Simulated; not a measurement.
**Vibrations at H_N in Li9S3N (Pm-3m)**

Which modes are local to H_N in Li9S3N (Pm-3m), and how do they shift with mass?

Main program and level: unnamed code; plane-wave PAW DFT, PBEsol; finite-displacement force constants among the atoms nearest to a defect, the others at rest.

**1. Set-up**

The cell holds 104 atoms: 72 Li, 24 S, 7 N and 1 H. Its edges and angles: a = 10.909 Å, b = 10.909 Å, c = 10.909 Å, α = 90.0°, β = 90.0°, γ = 90.0°. It derives from Li9S3N (space group Pm-3m). Nearest the centre at fractional (0.500, 0.500, 0.500): H104 at 0.00 Å, Li87 at 2.33 Å, Li27 at 2.33 Å, Li93 at 2.33 Å, Li44 at 2.33 Å, Li3 at 2.33 Å, Li19 at 2.33 Å, Li60 at 2.33 Å. The cell carries charge +1.

The cell's shortest repeat is 10.9 Å.

**2. Vibrational modes, charge +1, moment 1**

Displacing only the atoms next to the defect is far cheaper than the whole cell and serves for modes that stay there; each atom costs up to six self-consistent solves.

The 9 atoms nearest to the defect's light atom are displaced in turn, the others stay at rest.

phon.qp1_M1/input.yaml reads:

```yaml
crystal:
  lattice:
    - [10.90945604, 0.0, 0.0]
    - [0.0, 10.90945604, 0.0]
    - [0.0, 0.0, 10.90945604]
  atoms:
    - { symbol: Li, position: [0.39193804888, 0.10790220809, 0.3920750273] }
    - { symbol: Li, position: [0.10664028953, 0.10738470105, 0.10647049612] }
    - { symbol: Li, position: [0.37719170362, 0.37543724784, 0.37732293557] }
    - { symbol: Li, position: [0.10740037746, 0.39057894909, 0.10726086932] }
    - { symbol: Li, position: [0.39198089601, 0.10817135178, 0.10721492295] }
    - { symbol: Li, position: [0.39193232848, 0.39051908835, 0.10704588857] }
    - { symbol: Li, position: [0.24040557814, 0.23993466661, 0.24052583533] }
    - { symbol: Li, position: [0.10716206677, 0.39054759909, 0.39211400817] }
    - { symbol: Li, position: [0.10734774895, 0.10817092193, 0.39220790082] }
    - { symbol: S, position: [0.24940042435, 0.24921667286, 9.985009e-05] }
    - { symbol: S, position: [9.202996e-05, 0.24921912853, 0.24941581943] }
    - { symbol: S, position: [0.2494366223, -0.00016602776, 0.2494565034] }
    - { symbol: "N", position: [9.082069e-05, -0.00018982522, 0.00011497494] }
    - { symbol: Li, position: [0.39202908876, 0.10818805995, 0.89300490635] }
    - { symbol: Li, position: [0.10733009489, 0.10817571526, 0.60806489697] }
    - { symbol: Li, position: [0.39195877223, 0.39057146622, 0.89314985293] }
    - { symbol: Li, position: [0.10718008498, 0.39054070817, 0.60815101429] }
    - { symbol: Li, position: [0.39190950083, 0.10787601628, 0.60815424491] }
    - { symbol: Li, position: [0.3772173766, 0.37549387071, 0.62287996005] }
    - { symbol: Li, position: [0.24050045344, 0.23992055227, 0.75971515317] }
    - { symbol: Li, position: [0.10745515456, 0.39066494031, 0.89289120158] }
    - { symbol: Li, position: [0.10660481667, 0.10740426824, 0.89374163237] }
    - { symbol: S, position: [0.25070298531, 0.25034842179, 0.50012988949] }
    - { symbol: S, position: [8.577064e-05, 0.24922356, 0.75082267396] }
    - { symbol: S, position: [0.24944204978, -0.00017464286, 0.75078486473] }
    - { symbol: "N", position: [9.101564e-05, -0.0001694191, 0.50013005309] }
    - { symbol: Li, position: [0.37717056165, 0.62426385737, 0.37739822645] }
    - { symbol: Li, position: [0.10743157072, 0.60895836714, 0.10734806424] }
    - { symbol: Li, position: [0.39187093378, 0.89176797754, 0.39207831562] }
    - { symbol: Li, position: [0.10655480766, 0.89224923096, 0.10650145815] }
    - { symbol: Li, position: [0.39194441608, 0.60908694556, 0.10708565385] }
    - { symbol: Li, position: [0.39206024916, 0.89146262591, 0.10724382133] }
    - { symbol: Li, position: [0.24044085123, 0.75971794194, 0.24043414285] }
    - { symbol: Li, position: [0.10732858802, 0.89145292867, 0.39218104764] }
    - { symbol: Li, position: [0.10714997616, 0.60914494014, 0.39208059227] }
    - { symbol: S, position: [0.24938271948, 0.75042916736, 0.00014470342] }
    - { symbol: S, position: [7.857835e-05, 0.75040462875, 0.24942417011] }
    - { symbol: S, position: [0.25133166434, 0.49981456507, 0.25137419705] }
    - { symbol: "N", position: [9.781694e-05, 0.49981486566, 0.00012110138] }
    - { symbol: Li, position: [0.39192979841, 0.60913460276, 0.89317833317] }
    - { symbol: Li, position: [0.10714630523, 0.60914799556, 0.6081180954] }
    - { symbol: Li, position: [0.39198266582, 0.89146629648, 0.89302904274] }
    - { symbol: Li, position: [0.10734061361, 0.89146332468, 0.60804336315] }
    - { symbol: Li, position: [0.37718506204, 0.62430378988, 0.62283743402] }
    - { symbol: Li, position: [0.39188707017, 0.89173210768, 0.60817952976] }
    - { symbol: Li, position: [0.24035912697, 0.75965560088, 0.75979496515] }
    - { symbol: Li, position: [0.1065923667, 0.89227616555, 0.89374482887] }
    - { symbol: Li, position: [0.10738172137, 0.60904167131, 0.89299396187] }
    - { symbol: S, position: [0.25063198816, 0.74933510505, 0.50010950896] }
    - { symbol: S, position: [9.098344e-05, 0.75040452859, 0.75082437617] }
    - { symbol: S, position: [0.25133503652, 0.49987445354, 0.74886243373] }
    - { symbol: "N", position: [8.148367e-05, 0.49980560191, 0.50011497201] }
    - { symbol: Li, position: [0.89285739519, 0.10816552512, 0.39217557071] }
    - { symbol: Li, position: [0.60812196483, 0.10816550166, 0.10724624401] }
    - { symbol: Li, position: [0.89302081882, 0.39051537043, 0.39209626534] }
    - { symbol: Li, position: [0.60821347807, 0.39055105324, 0.10708798859] }
    - { symbol: Li, position: [0.89363415925, 0.10732201814, 0.106482369] }
    - { symbol: Li, position: [0.89275150975, 0.39068766021, 0.10734636528] }
    - { symbol: Li, position: [0.75982333724, 0.23981650281, 0.24036823943] }
    - { symbol: Li, position: [0.62310674825, 0.37532954541, 0.37729763165] }
    - { symbol: Li, position: [0.60830563374, 0.10784342483, 0.3920650433] }
    - { symbol: S, position: [0.75079364648, 0.2492069177, 0.00014753401] }
    - { symbol: S, position: [0.50008481649, 0.25038438385, 0.25078259893] }
    - { symbol: S, position: [0.75073852065, -0.00017698286, 0.24946389031] }
    - { symbol: "N", position: [0.5000838095, -0.00017146633, 0.00013083291] }
    - { symbol: Li, position: [0.89360554587, 0.1073231028, 0.89376612751] }
    - { symbol: Li, position: [0.60828068282, 0.10788007432, 0.60816851515] }
    - { symbol: Li, position: [0.89280394006, 0.39058940397, 0.89298140732] }
    - { symbol: Li, position: [0.62310291642, 0.37531795424, 0.62295042079] }
    - { symbol: Li, position: [0.89285032485, 0.1081543812, 0.60804173451] }
    - { symbol: Li, position: [0.89302805378, 0.39050521412, 0.60813149011] }
    - { symbol: Li, position: [0.75986175375, 0.23986083071, 0.75984491285] }
    - { symbol: Li, position: [0.60824758375, 0.39051536573, 0.89318717524] }
    - { symbol: Li, position: [0.60818360452, 0.10816289241, 0.89303785748] }
    - { symbol: S, position: [0.7495133509, 0.25029596684, 0.50011514139] }
    - { symbol: S, position: [0.50006017413, 0.25038423387, 0.74945414542] }
    - { symbol: S, position: [0.75073474856, -0.0001643912, 0.75078931071] }
    - { symbol: "N", position: [0.50008728981, -0.00018397867, 0.50011655714] }
    - { symbol: Li, position: [0.89300848313, 0.60909409284, 0.39214888585] }
    - { symbol: Li, position: [0.60822156878, 0.60912649775, 0.1070630718] }
    - { symbol: Li, position: [0.89282744548, 0.89144740584, 0.39220716304] }
    - { symbol: Li, position: [0.60820441033, 0.89144439291, 0.10723326586] }
    - { symbol: Li, position: [0.89279316299, 0.60907070084, 0.10725900113] }
    - { symbol: Li, position: [0.89352181029, 0.89219593281, 0.10649716072] }
    - { symbol: Li, position: [0.75972325261, 0.75955789402, 0.24056780235] }
    - { symbol: Li, position: [0.60822942025, 0.89170895114, 0.39209487122] }
    - { symbol: Li, position: [0.62288578663, 0.62419381924, 0.37744846941] }
    - { symbol: S, position: [0.75077086771, 0.75039964918, 0.00010259527] }
    - { symbol: S, position: [0.50007940453, 0.74925006755, 0.2507635108] }
    - { symbol: S, position: [0.74883896714, 0.49988967976, 0.25137646953] }
    - { symbol: "N", position: [0.50007976848, 0.49980394482, 0.00012149289] }
    - { symbol: Li, position: [0.89274936985, 0.60897322256, 0.8928972567] }
    - { symbol: Li, position: [0.6228855799, 0.62416624122, 0.62283904413] }
    - { symbol: Li, position: [0.89356968251, 0.89220112241, 0.89373773854] }
    - { symbol: Li, position: [0.60825649622, 0.89173755056, 0.60817019433] }
    - { symbol: Li, position: [0.89299218469, 0.60909359927, 0.60815631311] }
    - { symbol: Li, position: [0.89285646119, 0.89145551654, 0.60807779174] }
    - { symbol: Li, position: [0.75967082908, 0.75963036276, 0.75970344564] }
    - { symbol: Li, position: [0.60813958169, 0.89144130128, 0.89300776293] }
    - { symbol: Li, position: [0.60820888817, 0.6090930005, 0.8931567944] }
    - { symbol: S, position: [0.74950079191, 0.74929941694, 0.50014625841] }
    - { symbol: S, position: [0.50010123266, 0.74925984057, 0.74949185853] }
    - { symbol: S, position: [0.74884715234, 0.49982106163, 0.74887847654] }
    - { symbol: H, position: [0.50009362847, 0.5000478683, 0.50015265921] }
  host:
    repeats: [2, 2, 2]
    atoms:
      - { symbol: Li, position: [0.78303726, 0.21696274, 0.78303726] }
      - { symbol: Li, position: [0.21696274, 0.21696274, 0.21696274] }
      # ... 11 more atoms of the perfect host
total_charge: 1
basis:
  ecutwfc: 420
  xc_grid: 2
hamiltonian:
  xc: pbesol
kpoints:
  mp_grid: { grid: [1, 1, 1] }
magnetization:
  spin_polarized: true
  initial_magnetization: 1
  spin_locking: { lock_magnetization: hard }
scf:
  occupations: { method: fermi_dirac, width: 0.01 }
  max_iter: 60
output: {}
checkpoint:
  read: "../qp1_M1.relax_smeared.run"
  write: "../phon.qp1_M1.run"
  compress: false
  write_wavefunctions: false
  write_every: 100000
phonons:
  supercell: [1, 1, 1]
  displaced_sites: [2, 18, 26, 43, 59, 68, 86, 92, 103]
```

Run with:

```
$ dft run input.yaml --threads 4 --pin off --max-ram 7536MiB --backend cpu --events-out ev --progress --plain --runs-dir out
```

Numbers of over 12 decimals in the logs are rounded to 6 here.

Log:

```text
[... repeated set-up lines and file paths are left out, and long positions are rounded to six places ...]
Engine: dft, aarch64-unknown-linux-gnu
Pseudopotentials: kind: paw
Pseudopotential: Li, paw, valence charge 3, recommended cutoff 420 eV (normal), Li.paw
Pseudopotential: S, paw, valence charge 6, recommended cutoff 420 eV (normal), S.paw
Pseudopotential: N, paw, valence charge 5, recommended cutoff 420 eV (normal), N.paw
Pseudopotential: H, paw, valence charge 1, recommended cutoff 420 eV (normal), H.paw
Functional definition: PBEsol
  exchange = pbesol_x
  correlation = pbesol_c
Crystal: 104 atoms, lattice volume = 1298.402 Å³
Basis set: ecut = 420 eV, 25413 PW (Γ), exchange–correlation on 150×150×150 points (8 copies of the dense FFT grid, shifted against one another)
Bands: 302, of which v1, the nominal top of the filled ones, is band 198 counted from 1 (197 counted from 0)
Symmetry: 1 space group operations
k-points: 1
Non-local potential: Li, projectors of the file, l = 0: 3, l = 1: 2, l = 2: 1
Non-local potential: S, projectors of the file, l = 0: 2, l = 1: 2, l = 2: 2
Non-local potential: N, projectors of the file, l = 0: 2, l = 1: 2, l = 2: 1
Non-local potential: H, projectors of the file, l = 0: 2, l = 1: 1
PAW form: soft (Blöchl's): semilocal exchange-correlation on the pseudo side does not see the compensation charge
PAW frozen core: S, regenerated for the run's functional, and the local potential with it (the file was generated under x = pbe(κ = 0.804, μ = 0.219515), c = pbe(β = 0.066725))
PAW frozen core: N, regenerated for the run's functional, and the local potential with it (the file was generated under x = pbe(κ = 0.804, μ = 0.219515), c = pbe(β = 0.066725))
PAW one-centre angular grid: Li, 110 points (default); XC on 64 Gauss nodes
PAW one-centre angular grid: S, 110 points (default); XC on 64 Gauss nodes
PAW one-centre angular grid: N, 110 points (default); XC on 64 Gauss nodes
PAW one-centre angular grid: H, 110 points (default); XC on 64 Gauss nodes
Initial density: read from a saved state, or passed on in memory by an earlier SCF of this step, an earlier step, the calling program or the single point that the run made first
Stability of the state it starts from, as read at its close in the collinear treatment: not read negative (Ritz values of 1 − χ₀K, real part plus size of imaginary part, from 1.2 to 1.3, by its mixing steps under no symmetry); [...]
Starting moments: Σ|m| = 1 μB on 104 of 104 sites; this step starts from the density that it was given
Initial wavefunctions: those read from a saved state, or passed on in memory by an earlier step or the calling program
Functional: x = pbesol(κ = 0.804, μ = 0.123457), c = pbesol(β = 0.046)
iter 1 solved again at ethr=1.00e-12 eV; its pass at ethr=3.10e-3 eV (dr2=2.28e-9 eV) is discarded
SCF iter   1: F=—  HF=-38631.003265 eV  |F-HF|=—  |Δ(HF+E_count)|=         —  Δρ=2.67e-7 (↑2.67e-7 ↓2.39e-7)  dr2=2.38e-9  dr2_m=2.92e-10  M=1.000 μB ∫|m|=1.301 μB  β_m=0.30  ethr=1.00e-12  ⟨swp⟩=2.0  Hψ=1850  notcnv=0
preconditioner: auto → Resta (q_TF=auto, 2.237 Å⁻¹)  ε∞=3.5  [insulator: Δε(μ)=0.126 eV  Ē_g=10.307 eV  σ=0.010 eV  W_gap=1.00  n_scr=250 (ndim 8)  ℏωp=16.3 eV  f_vac=0.000  D(μ)=0.36/eV (n_scr^D=0)  ε∞_Penn≈3.5]
spin=Collinear: Resta preconditioning applied to the charge; magnetization (m = ρ↑ − ρ↓) channel mixes plain (no charge-response kernel on spin).
SCF iter   2: F=—  HF=-38631.003265 eV  |F-HF|=—  |Δ(HF+E_count)|=   1.12e-9  Δρ=1.92e-7 (↑1.92e-7 ↓1.48e-7)  dr2=7.81e-10  dr2_m=2.11e-10  M=1.000 μB ∫|m|=1.301 μB  β_m=0.44  ethr=1.00e-12  ⟨swp⟩=2.0  Hψ=806  notcnv=0
SCF iter   3: F=—  HF=-38631.003265 eV  |F-HF|=—  |Δ(HF+E_count)|=   1.59e-9  Δρ=1.39e-7 (↑1.39e-7 ↓8.75e-8)  dr2=4.75e-10  dr2_m=1.06e-10  M=1.000 μB ∫|m|=1.301 μB  β_m=0.72  ethr=1.00e-12  ⟨swp⟩=1.5  Hψ=678  notcnv=0
[...]
SCF 54 converged in 8 iterations: F = -38631.003252 eV  dr2 = 6.07e-12
[...]
SCF 55 converged in 4 iterations: F = -38631.003255 eV  dr2 = 7.16e-13
SCF converged after 5 iterations
Stability checked in part: among states of this total moment the steps that led to this state did not find it unstable. No probe was made; neither looks for a lower state of another moment (fixed_total_moment; see scf.lower_state_search)
Magnetization: 1.0000 μB (198.0000 up, 197.0000 down)
Absolute magnetization: 1.3005 μB (∫|ρ↑−ρ↓|, with the PAW one-centre terms)
Spin contamination: 0.0029 ħ² per cell (⟨S²⟩ above its minimum at these occupations)
Per-site moments (μB) at R_I (Å): [(0.00208801, 0.842525), (0.00203983, 0.832669), (0.00282753, 0.962231), [... 101 left out ...]
Free energy (F): -38631.003265 eV
Harris-Foulkes:  -38631.003265 eV  (|F-HF|=3.64e-11)
Internal energy: -38631.002998 eV  (E = F + TS)
E sigma→0 (E₀):  -38631.003132 eV
Entropy (-TS):   -0.000267 eV (-0.003 meV/atom)
Fermi energy:    6.015016 (↑ 6.015041, ↓ 4.919376) eV
--- Per-component energies (eV) ---
  E_band       = -5955.635797
  E_kinetic    = 5134.515382
  E_local      = -12766.545420  (includes V_loc(G=0)·N_el)
  E_nonlocal   = -1379.302837
  E_hartree    = 3922.657758
  E_xc         = -3543.435341
  E_vxc        = -3694.900958  (∫ρ·V_xc dr)
  E_paw        = -16289.418922  (= ΣΔE_a)
  E_vpaw       = -1094.718341  (= ΣTr[D̂ρ^β])
  E_aug_tail   = 0.001133  (compensation charges beyond the density's cutoff)
  E_ewald      = -13711.158228
  E_core_change = 1.683475  (= ΣΔE_core)
  E_smearing   = -0.000267  (= −TS)
  E_closure    = 0.000000  (closes the sum)
  E_deformation_potential = 13.982947  (in the stress; not in F)
  Σ components = -38631.003265   (vs F -38631.003265, Δ=0.00e0)
--- Forces (eV/Å), atoms counted from 1 ---
  atom   1  Li     0.00022577    -0.00043071    -0.00167091
  atom   2  Li    -0.00121774    -0.00131320     0.00201900
  atom   3  Li    -0.00003897    -0.00000282    -0.00045938
  [... 15 atoms left out ...]
  atom  19  Li    -0.00059266    -0.00039537     0.00099504
  [... 7 atoms left out ...]
  atom  27  Li    -0.00032571    -0.00042177    -0.00166768
  [... 10 atoms left out ...]
  atom  38  S     -0.00018556     0.00015341    -0.00039836
  [... 5 atoms left out ...]
  atom  44  Li    -0.00018141    -0.00065969     0.00176601
  [... 15 atoms left out ...]
  atom  60  Li    -0.00086119     0.00157094    -0.00059640
  [... 8 atoms left out ...]
  atom  69  Li    -0.00109339     0.00145426     0.00025041
  [... 17 atoms left out ...]
  atom  87  Li     0.00116652    -0.00003241    -0.00168017
  [... 5 atoms left out ...]
  atom  93  Li     0.00164791     0.00011556     0.00131216
  [... 10 atoms left out ...]
  atom 104  H     -0.00036318    -0.00100143    -0.00013879
  max |Σ_I F_I| component: 2.73e-6 eV/Å
--- Band table (eV) ---
  k-point 0 ↑: bands = ["-41.5905", "-41.5904", "-41.5904", "-41.5903", [... 294 left out ...] "11.2986", "11.3176", "11.3547", "11.3551"]
  k-point 0 ↓: bands = ["-41.5905", "-41.5905", "-41.5904", "-41.5904", [... 294 left out ...] "11.3117", "11.3259", "11.3744", "11.3744"]
--- Phonons: 54 displaced members + reference (amplitude 0.0025 Å, Σ member SCF iterations 333) ---
  symmetry images taken by strict's conditions (phonons.symmetry_images: auto; settled by no image being taken that strict refuses)
  force constants formed among 9 of 104 sites (Li 2, Li 18, Li 26, Li 43, Li 59, Li 68, Li 86, Li 92, H 103); the other 95 at rest. The modes move the named sites alone.
  the frequencies, the zero-point energy and the sums are of the block with the acoustic sum rule laid on its rows. Row sums over every site: 4.6e-5 eV/Å² at the most
  transpose residual: 3.5e-5 eV/Å²
  largest component of a force at the reference: 1.8e-3 eV/Å on a named site, 2.7e-3 eV/Å on a site at rest
  frequencies among the named sites at Γ of the cell (cm⁻¹): 259.34 294.82 301.55 302.22 314.12 318.77 319.17 320.64 329.25 335.84 336.24 339.20 342.45 348.57 350.41 404.22 410.71 411.13 427.50 427.54 428.38 437.68 440.94 459.33 588.50 609.75 611.48
  unstable modes among the named sites: 0
  frequencies as built, with no sum rule (cm⁻¹): 259.33 294.82 301.54 302.22 314.11 318.77 319.17 320.63 329.25 335.84 336.24 339.20 342.45 348.57 350.40 404.22 410.71 411.13 427.50 427.54 428.38 437.68 440.94 459.33 588.49 609.74 611.47
  zero-point energy: 0.649041 eV/cell   skipped modes (ω ≤ 0): 0
  not written: the harmonic force-constant file, the file of eigenvectors (these modes' are written with the force constants), the density of states and the dispersion, which are of every site
```

Wall time 14 min (4 threads of Arm Neoverse V1, shared host); peak memory 2.5 GiB.

The column dr2 measures how far the density is from self-consistency, as an energy; F and HF (Harris–Foulkes) agree once it is small.

Frequencies (cm⁻¹): 259, 295, 302, 302, 314, 319, 319, 321, 329, 336, 336, 339, 342, 349, 350, 404, 411, 411, 428, 428, 428, 438, 441, 459, 588, 610, 611.

The highest modes, neighbours within 0.3 cm⁻¹ together, with the atoms that hold the largest share of the mass-weighted motion:

| mode (cm⁻¹) | modes | mostly on | share |
| --- | --- | --- | --- |
| 611 | 1 | H104 | 0.81 |
| 610 | 1 | H104 | 0.81 |
| 588 | 1 | H104 | 0.86 |
| 459 | 1 | 8 Li atoms | 1.00 |
| 441 | 1 | 8 Li atoms | 1.00 |
| 438 | 1 | 8 Li atoms | 1.00 |
| 428 | 1 | 8 Li atoms | 1.00 |
| 428 | 2 | 8 Li atoms | 1.00 |
| 411 | 1 | 8 Li atoms | 1.00 |
| 411 | 1 | 8 Li atoms | 1.00 |
| 404 | 1 | 8 Li atoms | 1.00 |

Displacements in the mode at 611 cm⁻¹, the longest set to 1:

| atom | x | y | z |
| --- | --- | --- | --- |
| H104 | -0.03 | 0.00 | 1.00 |
| Li60 | -0.04 | 0.05 | -0.02 |
| Li19 | -0.04 | -0.05 | -0.02 |
| Li44 | -0.04 | 0.05 | -0.02 |
| Li87 | -0.04 | -0.05 | -0.02 |
| Li69 | 0.04 | -0.04 | -0.02 |
| Li27 | 0.04 | -0.04 | -0.02 |
| Li3 | 0.04 | 0.04 | -0.02 |

The same force constants with one atom's mass changed (harmonic; one of equivalent atoms and modes; a selection: the three modes with most weight on each atom were tried, and rows pass where the shift fits the atom's share).

| atom | mass (u) | new mass (u) | mode (cm⁻¹) | with the new mass (cm⁻¹) | old over new |
| --- | --- | --- | --- | --- | --- |
| H104 | 1.008 | 2.014 | 612 | 484 | 1.263 |
| H104 | 1.008 | 2.014 | 610 | 483 | 1.263 |
| H104 | 1.008 | 2.014 | 588 | 454 | 1.296 |

**3. Results**

```
atoms displaced      : 9
highest modes        : 611, 610, 588, 459 cm⁻¹
highest mode lies on : H104, share 0.81
```

What this shows: The highest mode among the displaced atoms lies at 611 cm⁻¹, with a share of 0.81 on H104. More than 3 % above the host's highest zone-centre mode (586 cm⁻¹, from a linear-response run of the host's unit cell, which may be at another functional or a lower cutoff, so it is good to some per cent) lie 611 cm⁻¹ (H104), 610 cm⁻¹ (H104). A mode above the host's spectrum can't spread into the crystal, and holding atoms can only lower the highest mode, so that one is local unless the host has higher modes off the zone centre. In the relaxed cell the nearest neighbours of H104 are Li93 at 2.33 Å, Li87 at 2.33 Å and Li44 at 2.33 Å. Deuterium moves the 612 cm⁻¹ mode to 484 cm⁻¹, a ratio of 1.263 against √2 = 1.414 for a hydrogen on a fixed wall. The deuterium mode falls into the host's spectrum, where it can mix. Limits: harmonic modes at zero temperature, the far atoms held, one cell of 104 atoms sampled at the zone centre, and PBEsol's own bond lengths, which move frequencies by a few per cent.

[Logs are printed without paths, hosts, clocks, repeated set-up lines and the standing remarks that a program may print on its own settings, such as how far it seeks lower states.]

[Hosts, paths, dates, database ids (printed as entryN), source tags and the programs' standing remarks are cut or masked in the printed files.]

[For some hosts the program warned that the k-mesh of the response run may be too coarse for force constants and the static dielectric constant; such warnings are not shown here.]
